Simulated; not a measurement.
# LaZn (Pm-3m): a soft mode frozen in

Which phase does LaZn (Pm-3m) fall into along its unstable mode, and how much energy does it gain?

Program: an electronic-structure code. Level of theory: DFT PBEsol, scalar-relativistic, plane waves, PAW; PAW set soft_1. Results are calculated unless marked as measured.

**1. Starting point**

It takes space group Pm-3m (No. 221, cubic). Conventional cell: a = 3.688 Å, b = 3.688 Å, c = 3.688 Å, α = 90.00°, β = 90.00°, γ = 90.00°. Nearest to La lie 8 Zn at 3.19 Å. Nearest to Zn lie 8 La at 3.19 Å. Farther neighbours are not listed.

Coordinates:

```cif
data_structure
_symmetry_space_group_name_H-M 'P 1'
_symmetry_Int_Tables_number 1
_cell_length_a 3.6881
_cell_length_b 3.6881
_cell_length_c 3.6881
_cell_angle_alpha 90.000
_cell_angle_beta 90.000
_cell_angle_gamma 90.000
_cell_volume 50.17
loop_
_atom_site_label
_atom_site_type_symbol
_atom_site_fract_x
_atom_site_fract_y
_atom_site_fract_z
_atom_site_occupancy
La1 La 0.50000 0.50000 0.50000 1
Zn2 Zn 0.00000 0.00000 0.00000 1
```

**2. The dispersion**

The cell comes from relaxations at this level that are not shown. Stability and thermal properties need the whole zone. Linear response on a 4×4×4 q mesh gives force constants as far as a supercell of that size would.

input.yaml reads:

```yaml
crystal:
  lattice:
    - [3.6880917547, 0.0, 0.0]
    - [0.0, 3.6880917547, 0.0]
    - [0.0, 0.0, 3.6880917547]
  atoms:
    - { symbol: La, position: [0.5, 0.5, 0.5] }
    - { symbol: Zn, position: [0.0, 0.0, 0.0] }
kpoints:
  mp_grid: { grid: [12, 12, 12] }
hamiltonian:
  xc: pbesol
  pseudopotentials: { kind: paw, paw: { folder: soft_1 }, xc_functional: pbe }
scf:
  occupations: { method: methfessel_paxton, width: 0.2 }
output:
  eigenvalues: true
phonons:
  method: dfpt
  qmesh: [4, 4, 4]
  temperatures: { t_max: 1000, t_step: 50 }
  qpath:
    path:
      - [[0.0, 0.0, 0.0], [0.0, 0.5, 0.0], [0.5, 0.5, 0.0], [0.0, 0.0, 0.0], [0.5, 0.5, 0.5], [0.0, 0.5, 0.0]]
      - [[0.5, 0.5, 0.5], [0.5, 0.5, 0.0]]
    npoints: 10
```

Run with:

```bash
$ dft run input.yaml --threads 4 --pin off --max-ram 10240MiB --backend cpu --events-out ev --progress --plain --runs-dir out
```

Numbers of over 12 decimals in the logs are rounded to 6 here.

Output:

```text
Engine: dft, aarch64-unknown-linux-gnu
Pseudopotentials: kind: paw
Pseudopotential: La, paw, valence charge 11, recommended cutoff 420 eV (normal), soft_1/La.paw
Pseudopotential: Zn, paw, valence charge 12, recommended cutoff 420 eV (normal), soft_1/Zn.paw
Functional definition: PBEsol
  exchange = pbesol_x
  correlation = pbesol_c
Crystal: 2 atoms, lattice volume = 50.166 Å³
Basis set: ecut = 420 eV, 949 PW (Γ), exchange–correlation on 50×50×50 points (8 copies of the dense FFT grid, shifted against one another)
Bands: 16, of which v1, the nominal top of the filled ones, is band 12 counted from 1 (11 counted from 0)
Symmetry: 48 space group operations
k-points: 84 of 1728
Non-local potential: La, projectors of the file, l = 0: 3, l = 1: 2, l = 2: 2, l = 3: 3
Non-local potential: Zn, projectors of the file, l = 0: 2, l = 1: 2, l = 2: 3, l = 3: 1
PAW form: soft (Blöchl's): semilocal exchange-correlation on the pseudo side does not see the compensation charge
PAW frozen core: La, regenerated for the run's functional, and the local potential with it (the file was generated under x = pbe(κ = 0.804, μ = 0.219515), c = pbe(β = 0.066725))
PAW frozen core: Zn, regenerated for the run's functional, and the local potential with it (the file was generated under x = pbe(κ = 0.804, μ = 0.219515), c = pbe(β = 0.066725))
PAW one-centre angular grid: La, 590 points (default); XC on 64 Gauss nodes
PAW one-centre angular grid: Zn, 590 points (default); XC on 64 Gauss nodes
Initial density: superposition of atomic densities (chi_scale 0.1, normalization cell, long waves kept (reshape's long-wave potential 0.00 eV rms))
Initial wavefunctions: pseudopotential atomic-orbital guess
Functional: x = pbesol(κ = 0.804, μ = 0.123457), c = pbesol(β = 0.046)
SCF iter   1: F=—  HF=-9444.244704 eV  |F-HF|=—  |Δ(HF+E_count)|=         —  Δρ=1.17e-1  dr2=5.95e0  ethr=3.10e-3  ⟨swp⟩=4.7  Hψ=6545  notcnv=0
preconditioner: auto → none  [metal: Δε(μ)=0.046 eV  Ē_g=8.198 eV  σ=0.200 eV  W_gap=0.19  n_scr=6 (ndim 8)  ℏωp=24.0 eV  f_vac=0.000  D(μ)=2.09/eV (n_scr^D=18)  sad-step TF]
SCF iter   2: F=—  HF=-9443.277516 eV  |F-HF|=—  |Δ(HF+E_count)|=   9.67e-1  S|Δr|=    0.00e0  Δρ=3.62e-2  dr2=1.03e0  ethr=3.10e-3  ⟨swp⟩=2.2  Hψ=2995  notcnv=0
SCF iter   3: F=—  HF=-9442.947683 eV  |F-HF|=—  |Δ(HF+E_count)|=   3.30e-1  S|Δr|=    0.00e0  Δρ=1.16e-2  dr2=6.09e-2  ethr=3.10e-3  ⟨swp⟩=2.9  Hψ=3083  notcnv=0
SCF iter   4: F=—  HF=-9442.934412 eV  |F-HF|=—  |Δ(HF+E_count)|=   1.33e-2  S|Δr|=    0.00e0  Δρ=2.56e-3  dr2=2.29e-3  ethr=2.65e-4  ⟨swp⟩=2.0  Hψ=3025  notcnv=0
SCF iter   5: F=—  HF=-9442.936604 eV  |F-HF|=—  |Δ(HF+E_count)|=   2.19e-3  S|Δr|=    0.00e0  Δρ=2.50e-3  dr2=1.64e-3  ethr=9.98e-6  ⟨swp⟩=2.0  Hψ=2529  notcnv=0
SCF iter   6: F=—  HF=-9442.936954 eV  |F-HF|=—  |Δ(HF+E_count)|=   3.50e-4  S|Δr|=    0.00e0  Δρ=1.50e-3  dr2=7.07e-4  ethr=7.12e-6  ⟨swp⟩=1.4  Hψ=1416  notcnv=0
SCF iter   7: F=—  HF=-9442.936831 eV  |F-HF|=—  |Δ(HF+E_count)|=   1.23e-4  S|Δr|=    0.00e0  Δρ=5.32e-4  dr2=9.40e-5  ethr=3.07e-6  ⟨swp⟩=2.5  Hψ=1922  notcnv=0
SCF iter   8: F=—  HF=-9442.936808 eV  |F-HF|=—  |Δ(HF+E_count)|=   2.29e-5  S|Δr|=    0.00e0  Δρ=7.25e-6  dr2=2.05e-8  ethr=4.09e-7  ⟨swp⟩=2.0  Hψ=1954  notcnv=0
SCF iter   9: F=—  HF=-9442.936809 eV  |F-HF|=—  |Δ(HF+E_count)|=   8.49e-7  S|Δr|=    0.00e0  Δρ=3.12e-6  dr2=2.04e-9  ethr=8.91e-11  ⟨swp⟩=2.5  Hψ=2418  notcnv=0
SCF iter  10: F=—  HF=-9442.936809 eV  |F-HF|=—  |Δ(HF+E_count)|=  1.11e-10  S|Δr|=    0.00e0  Δρ=4.01e-7  dr2=2.52e-11  ethr=8.86e-12  ⟨swp⟩=2.0  Hψ=1768  notcnv=0
SCF iter  11: F=-9442.936809 eV  HF=-9442.936809 eV  |F-HF|=5.46e-12  |Δ(HF+E_count)|=  7.28e-12  S|Δr|=    0.00e0  Δρ=3.91e-8  dr2=2.34e-13  ethr=1.00e-12  ⟨swp⟩=6.4  Hψ=7033  notcnv=0
SCF 1 converged in 11 iterations: F = -9442.936809 eV  dr2 = 2.34e-13
  greatest PAW one-centre occupation: 0.983 electrons in one spin orbital (limit 2), on the Zn atom at site 1 (counted from 0), in its partial waves of l = 2
phonons: the bands overlap, so this run is a metal and interpolates without the dipole-dipole term. If the crystal is really an insulator or semiconductor, its LO-TO splitting is missing
NSCF: frozen V_eff on 84 k-points
NSCF: frozen V_eff on 196 k-points
DFPT response loops at q = (0, 0, 0) (fractional): preconditioner auto → Kerker (q_TF=auto, 2.396 Å⁻¹) (partly filled bands, converged f_vac=0.000); β = 1.00, the filter's whole step (`scf.mixing.beta` (0.50) is not read by the response loops under this deck's `scf.mixing.preconditioner`; to damp them name `kerker` or `kerker_dos`, under which they read `scf.mixing.beta`, and type it under 1.00, their step now; both keys bind the ground state too); Broyden in place of MSR1
NSCF: frozen V_eff on 1176 k-points
DFPT response loops at q = (0, 0, 0.25) (fractional): mixed as the last ones told, above
NSCF: frozen V_eff on 686 k-points
DFPT response loops at q = (0, 0, -0.5) (fractional): mixed as the last ones told, above
NSCF: frozen V_eff on 2016 k-points
DFPT response loops at q = (0, 0.25, 0.25) (fractional): mixed as the last ones told, above
NSCF: frozen V_eff on 1176 k-points
DFPT response loops at q = (0, 0.25, -0.5) (fractional): mixed as the last ones told, above
NSCF: frozen V_eff on 686 k-points
DFPT response loops at q = (0, -0.5, -0.5) (fractional): mixed as the last ones told, above
NSCF: frozen V_eff on 1872 k-points
DFPT response loops at q = (0.25, 0.25, 0.25) (fractional): mixed as the last ones told, above
NSCF: frozen V_eff on 2016 k-points
DFPT response loops at q = (0.25, 0.25, -0.5) (fractional): mixed as the last ones told, above
NSCF: frozen V_eff on 1176 k-points
DFPT response loops at q = (0.25, -0.5, -0.5) (fractional): mixed as the last ones told, above
NSCF: frozen V_eff on 392 k-points
DFPT response loops at q = (-0.5, -0.5, -0.5) (fractional): mixed as the last ones told, above
SCF converged after 11 iterations
Stability not checked: this state was not tested for a lower state beside it, because cold or Methfessel-Paxton smearing, or corrected tetrahedra, fill the levels in a way that the test cannot read (fill_not_monotonic; see scf.lower_state_search)
Free energy (F): -9442.936809 eV
Harris-Foulkes:  -9442.936809 eV  (|F-HF|=5.46e-12)
Internal energy: -9442.940857 eV  (E = F + TS)
E sigma→0 (E₀):  -9442.937821 eV
Entropy (-TS):   0.004048 eV (2.024 meV/atom)
Fermi energy:    11.215859 eV
--- Per-component energies (eV) ---
  E_band       = 14.431294
  E_kinetic    = 334.527757
  E_local      = -2254.150881  (includes V_loc(G=0)·N_el)
  E_nonlocal   = 905.590165
  E_hartree    = 857.089624
  E_xc         = -220.093595
  E_vxc        = -196.652443  (∫ρ·V_xc dr)
  E_paw        = -7185.758326  (= ΣΔE_a)
  E_vpaw       = -489.062270  (= ΣTr[D̂ρ^β])
  E_aug_tail   = -0.000259  (compensation charges beyond the density's cutoff)
  E_ewald      = -1881.111734
  E_core_change = 0.966392  (= ΣΔE_core)
  E_smearing   = 0.004048  (= −TS)
  E_closure    = -0.000000  (closes the sum)
  Σ components = -9442.936809   (vs F -9442.936809, Δ=0.00e0)
--- Band table (eV; the first three rows and the last of 84) ---
  k-point 0: bands = [... 8 lower, 4.2985, 5.0435, 10.7666, 10.7666, 13.0162, 13.0162, 13.0162, 13.1649]
  k-point 1: bands = [... 8 lower, 4.2993, 5.1657, 10.7934, 10.8391, 12.9454, 13.0049, 13.0049, 13.1504]
  k-point 2: bands = [... 8 lower, 4.3017, 5.5099, 10.8702, 10.9457, 12.7758, 12.9594, 12.9594, 13.1074]
  k-point 83: bands = [... 8 lower, 4.4278, 8.9708, 8.9708, 8.9708, 9.6211, 13.2033, 13.2033, 13.2033]
--- Phonons (Γ-DFPT): 2 representative perturbations + reference (Σ response iterations 6) ---
  ASR residual: 9.731e-5 → 0.000e0 eV/Å²; symmetrization residual: 6.749e-6 eV/Å²
  ASR residual per site (eV/Å²): 2.33e-5 9.73e-5
  Γ frequencies (cm⁻¹): 0.00 0.00 0.00 120.94 120.94 120.94
--- Phonons (arbitrary-q DFPT): 10 irreducible q on the 4×4×4 mesh ---
  q = [0.0000, 0.0000, 0.0000] (star 1, of the zone-centre solve; hermiticity 5.64e-6, symmetrization 2.37e-12): -0.00 -0.00 0.00 120.94 120.94 120.94
  q = [0.0000, 0.0000, 0.2500] (star 6, 4 solved perturbations in 1848 linear systems a pass and spin channel, the states on 588 of 1728 k-point pairs; hermiticity 2.12e-6, symmetrization 3.35e-13): 52.00 52.00 64.65 119.55 119.55 122.51
  q = [0.0000, 0.0000, -0.5000] (star 3, 4 solved perturbations in 1078 linear systems a pass and spin channel, the states on 343 of 1728 k-point pairs; hermiticity 1.60e-13, symmetrization 4.55e-13): 82.59 82.59 89.90 108.28 108.28 108.73
  q = [0.0000, 0.2500, 0.2500] (star 12, 4 solved perturbations in 3108 linear systems a pass and spin channel, the states on 1008 of 1728 k-point pairs; hermiticity 1.55e-6, symmetrization 6.81e-13): 34.09 58.47 94.87 105.01 114.65 123.45
  q = [0.0000, 0.2500, -0.5000] (star 12, 6 solved perturbations on 588 of 1728 k-point pairs; hermiticity 2.36e-6, symmetrization 1.62e-13): 50.80 66.00 71.90 108.30 121.05 123.04
  q = [0.0000, -0.5000, -0.5000] (star 3, 4 solved perturbations in 1078 linear systems a pass and spin channel, the states on 343 of 1728 k-point pairs; hermiticity 2.45e-6, symmetrization 5.72e-13): -12.65 -12.65 64.04 106.19 133.63 133.63
  q = [0.2500, 0.2500, 0.2500] (star 8, 2 solved perturbations on 936 of 1728 k-point pairs; hermiticity 1.42e-6, symmetrization 1.08e-12): 63.85 63.85 71.89 114.77 120.37 120.37
  q = [0.2500, 0.2500, -0.5000] (star 12, 4 solved perturbations in 3108 linear systems a pass and spin channel, the states on 1008 of 1728 k-point pairs; hermiticity 1.72e-6, symmetrization 3.49e-13): 44.21 70.77 98.99 100.78 120.74 129.10
  q = [0.2500, -0.5000, -0.5000] (star 6, 4 solved perturbations in 1848 linear systems a pass and spin channel, the states on 588 of 1728 k-point pairs; hermiticity 1.49e-6, symmetrization 8.66e-13): 56.95 56.95 89.59 107.87 135.35 135.35
  q = [-0.5000, -0.5000, -0.5000] (star 1, 2 solved perturbations on 196 of 1728 k-point pairs; hermiticity 2.46e-13, symmetrization 4.88e-13): 102.53 102.53 102.53 120.21 120.21 120.21
  sum rule: each row above includes the acoustic sum rule's correction from the zone centre's row sums; it moved no ω² by more than (0.64 cm⁻¹)²
  mesh force constants: q→R imaginary residual 2.87e-18; ASR residual 9.731e-5 → 0.000e0 eV/Å²; symmetrization residual 4.441e-15 eV/Å²
  interpolated dispersion: 62 rows × 6 modes
  density of states and harmonic sums: on the 20×20×20 q-mesh, interpolated from the force constants of a 4×4×4 supercell (no non-analytic term)
  largest difference from the sums on the solved wave vectors: F 4.29e-2 eV, S 5.45e-5 and C_V 1.17e-5 eV/K
  zero-point energy: 0.033857 eV/cell   skipped modes (ω ≤ 0): 9, of them read as no rigid motion or as one in doubt: 6 (5.250e-3 modes/cell left out, lowest -12.65 cm⁻¹)   left out of the sums: 9.37e-4 of the cell's modes: C_V's classical limit lies that fraction below 3 k_B per atom; for a crystal, a wire or a layer, F and S can be off by more, and a phonons.interpolated_qmesh denser along its periods is the remedy for the sampling
```

Elapsed: 7.9 min, on 4 threads of Arm Neoverse V1, shared host; peak memory 2.5 GiB; 31 min of CPU time.

Numbers from this step:

```yaml
volume_per_atom: 25.08 Å³
gap_on_the_k_mesh: 0 eV
sum_rule_residual_before_enforcement: 9.73e-5 eV/Å²
lowest_frequency_on_the_path: -12.65 cm⁻¹
point_group: m-3m
highest_frequency_on_the_path_or_at_a_solved_wavevector: 135.7 cm⁻¹
highest_optical_mode_at_the_zone_centre_no_lo_to_term: 120.9 cm⁻¹
lowest_optical_zone_centre_mode: 120.9 cm⁻¹
lowest_mode_on_the_q_mesh_acoustic_modes_at_gamma_apart: -12.65 cm⁻¹
```

Frequencies (cm⁻¹) solved at each irreducible wavevector; negative means imaginary. Frequencies by wavevector, by row:

| q in reciprocal lattice units | star | mode 1 | mode 2 | mode 3 | mode 4 | mode 5 | mode 6 |
| --- | --- | --- | --- | --- | --- | --- | --- |
| 0 0 0 | 1 | 0 | 0 | 0 | 120.9 | 120.9 | 120.9 |
| 0 0 0.25 | 6 | 52 | 52 | 64.7 | 119.5 | 119.5 | 122.5 |
| 0 0 -0.5 | 3 | 82.6 | 82.6 | 89.9 | 108.3 | 108.3 | 108.7 |
| 0 0.25 0.25 | 12 | 34.1 | 58.5 | 94.9 | 105 | 114.7 | 123.5 |
| 0 0.25 -0.5 | 12 | 50.8 | 66 | 71.9 | 108.3 | 121 | 123 |
| 0 -0.5 -0.5 | 3 | -12.7 | -12.7 | 64 | 106.2 | 133.6 | 133.6 |
| 0.25 0.25 0.25 | 8 | 63.9 | 63.9 | 71.9 | 114.8 | 120.4 | 120.4 |
| 0.25 0.25 -0.5 | 12 | 44.2 | 70.8 | 99 | 100.8 | 120.7 | 129.1 |
| 0.25 -0.5 -0.5 | 6 | 57 | 57 | 89.6 | 107.9 | 135.3 | 135.3 |
| -0.5 -0.5 -0.5 | 1 | 102.5 | 102.5 | 102.5 | 120.2 | 120.2 | 120.2 |

Interpolated from a 4×4×4 q mesh. The phonon branches at the labelled points (cm⁻¹):

| point | branch 1 | branch 2 | branch 3 | branch 4 | branch 5 | branch 6 |
| --- | --- | --- | --- | --- | --- | --- |
| Γ | 0 | 0 | 0 | 121 | 121 | 121 |
| halfway | 52 | 52 | 65 | 120 | 120 | 122 |
| X | 83 | 83 | 90 | 108 | 108 | 109 |
| halfway | 51 | 66 | 72 | 108 | 121 | 123 |
| M | -13 | -13 | 64 | 106 | 134 | 134 |
| halfway | 34 | 58 | 95 | 105 | 115 | 123 |
| Γ | 0 | 0 | 0 | 121 | 121 | 121 |
| halfway | 64 | 64 | 72 | 115 | 120 | 120 |
| R | 102 | 102 | 102 | 120 | 120 | 120 |
| halfway | 44 | 71 | 99 | 101 | 121 | 129 |
| X | 83 | 83 | 90 | 108 | 108 | 109 |
| jump to R | 102 | 102 | 102 | 120 | 120 | 120 |
| halfway | 57 | 57 | 90 | 108 | 135 | 135 |
| M | -13 | -13 | 64 | 106 | 134 | 134 |

The phonon branches as a text plot (rows in cm⁻¹):

```
    133 |            *****                  *    ***       ******
    126 |           **   *****             * *  ******
    120 |******    *      *   *******************   * *   *
    114 |     *   **       ****      ** *        *   ***
    108 |      ************  *         *          *    *** ******
    102 |                                    **********   * *
     96 |                    *                  *    *    *
     89 |      ***                          **        * **   *
     83 |      ****        ** *        *   *     *    ****
     77 |     *   **                 **           *  *  *  *
     71 |    **   * *                   *** *      **  *    * **
     65 |   *        ********  *        *         *             *
     58 |    *     *         *      *    ***          *      *
     52 |   *       *         *        *           *
     46 |  *             *      *                   **
     40 |           **         *     **
     34 |  *               ****                               *
     27 | *          **   *    **  **
     21 | *             *       **                             *
     15 |*            *  *       * *
      9 |*
      3 |                         *
     -3 |               *                                       *
    -10 |              *
         Γ      X      M          Γ            R        X|R     M
```

Symmetry leaves 10 wavevectors to solve. The lowest mode among them, the acoustic zeros apart, lies at q = (0, -0.5, -0.5) and is imaginary, 12.7i cm⁻¹, so the energy falls along it.

**3. The mode frozen in, largest atomic shift 0 Å**

The mode followed lies at q = (0, -0.5, -0.5) with frequency 12.7i cm⁻¹ and is 2-fold degenerate, the softest among the wavevectors solved. At small amplitude the distorted cell has space group no. 10 by a symmetry search on the positions. The undistorted cell that holds it gives the zero of energy on the same k mesh.

System of this step: LaZn. It takes space group Pm-3m (No. 221, cubic). The conventional cell has a = 3.688 Å, b = 3.688 Å, c = 3.688 Å, α = 90.00°, β = 90.00°, γ = 90.00°. Nearest to La lie 8 Zn at 3.19 Å. Zn has 8 La at 3.19 Å nearest. Farther neighbours are not listed.

input.yaml, the sections that differ from step 2:

```yaml
crystal:
  lattice:
    - [-3.6880917547, 0.0, 0.0]
    - [0.0, -3.6880917547, -3.6880917547]
    - [0.0, -3.6880917547, 3.6880917547]
  atoms:
    - { symbol: La, position: [0.5, 0.0, 0.5] }
    - { symbol: La, position: [0.5, 0.5, 0.0] }
    - { symbol: Zn, position: [1.0, 0.0, 0.0] }
    - { symbol: Zn, position: [1.0, 0.5, 0.5] }
kpoints:
  mp_grid: { grid: [12, 8, 8] }
output:
  forces: true
  stress: true
  eigenvalues: true
# hamiltonian, scf: as in step 2
# phonons: removed
```

Output:

```text
[...]
Crystal: 4 atoms, lattice volume = 100.331 Å³
Basis set: ecut = 420 eV, 1941 PW (Γ), exchange–correlation on 50×72×72 points (8 copies of the dense FFT grid, shifted against one another)
Bands: 28, of which v1, the nominal top of the filled ones, is band 23 counted from 1 (22 counted from 0)
Symmetry: 32 space group operations
[...]
k-points: 105 of 768
[...]
k-point 0: bands = [... 19 lower, 6.8728, 10.7644, 10.7648, 11.5894, 11.7696, 11.7696, 12.9778, 13.0182, ... 1 higher]
  k-point 1: bands = [... 19 lower, 6.9420, 10.8076, 10.8391, 11.0242, 11.7875, 12.1982, 12.9212, 12.9567, ... 1 higher]
  k-point 2: bands = [... 19 lower, 7.0864, 10.4176, 10.9007, 11.0480, 11.8208, 12.4785, 12.5713, 12.9011, ... 1 higher]
  k-point 104: bands = [... 19 lower, 6.8720, 11.5911, 11.5911, 11.7698, 11.7698, 11.7721, 11.7721, 12.9776, ... 1 higher]
[key lines of the parts left out:]
SCF converged after 10 iterations
Free energy (F): -18885.869785 eV
Fermi energy:    11.200221 eV
P = ⅓ Tr σ = 0.0478 GPa (0.478 kbar)
```

Run time: 7.5 s. Hardware: 4 threads; peak memory 0.56 GiB; 29 s of CPU time.

This step gave:

```yaml
pressure: 0.04778 GPa
energy_from_the_undistorted_cell: 0 meV/atom
```

The run ends at a pressure of 0.05 GPa.

**4. The mode frozen in, largest atomic shift 0.08 Å**

The atoms are moved along the unstable eigenvector, the largest shift by 0.08 Å, with the cell fixed.

input.yaml, the sections that differ from step 3:

```yaml
crystal:
  lattice:
    - [-3.6880917547, 0.0, 0.0]
    - [0.0, -3.6880917547, -3.6880917547]
    - [0.0, -3.6880917547, 3.6880917547]
  atoms:
    - { symbol: La, position: [0.5, 0.0048303331, 0.5083442964] }
    - { symbol: La, position: [0.5, 0.4951696669, -0.0083442964] }
    - { symbol: Zn, position: [1.0, -0.007684289, 0.013274444] }
    - { symbol: Zn, position: [1.0, 0.507684289, 0.486725556] }
# kpoints, hamiltonian, scf, output: as in step 3
```

Output:

```text
[...]
Crystal: 4 atoms, lattice volume = 100.331 Å³
Basis set: ecut = 420 eV, 1941 PW (Γ), exchange–correlation on 50×72×72 points (8 copies of the dense FFT grid, shifted against one another)
Bands: 28, of which v1, the nominal top of the filled ones, is band 23 counted from 1 (22 counted from 0)
Symmetry: 4 space group operations
[...]
k-points: 238 of 768
[...]
k-point 0: bands = [... 19 lower, 6.8830, 10.7314, 10.7593, 11.5846, 11.7721, 11.7970, 12.9766, 13.0161, ... 1 higher]
  k-point 1: bands = [... 19 lower, 6.9520, 10.7817, 10.8103, 11.0456, 11.8090, 12.1941, 12.9246, 12.9549, ... 1 higher]
  k-point 2: bands = [... 19 lower, 7.0959, 10.4062, 10.9015, 11.0258, 11.8447, 12.4325, 12.6101, 12.8977, ... 1 higher]
  k-point 237: bands = [... 19 lower, 6.8805, 11.4155, 11.5732, 11.7581, 11.7644, 11.7986, 11.9396, 12.9776, ... 1 higher]
[key lines of the parts left out:]
SCF converged after 10 iterations
Free energy (F): -18885.870317 eV
Fermi energy:    11.198223 eV
P = ⅓ Tr σ = -0.0236 GPa (-0.236 kbar)
```

It took 16 s on 4 threads; peak memory 0.77 GiB.

Numbers from this step:

```yaml
pressure: -0.02363 GPa
energy_from_the_undistorted_cell: -0.107 meV/atom
```

The energy, extrapolated to zero smearing, is -0.11 meV/atom against the undistorted cell.

The run ends at a pressure of -0.02 GPa, with forces up to 0.0069 eV/Å.

(Part 1 of 3 ends here.)

[Logs are printed without paths, hosts, clocks, repeated set-up lines and the standing remarks that a program may print on its own settings, such as how far it seeks lower states.]

[Hosts, paths, dates, database ids (printed as entryN), source tags and the programs' standing remarks are cut or masked in the printed files.]
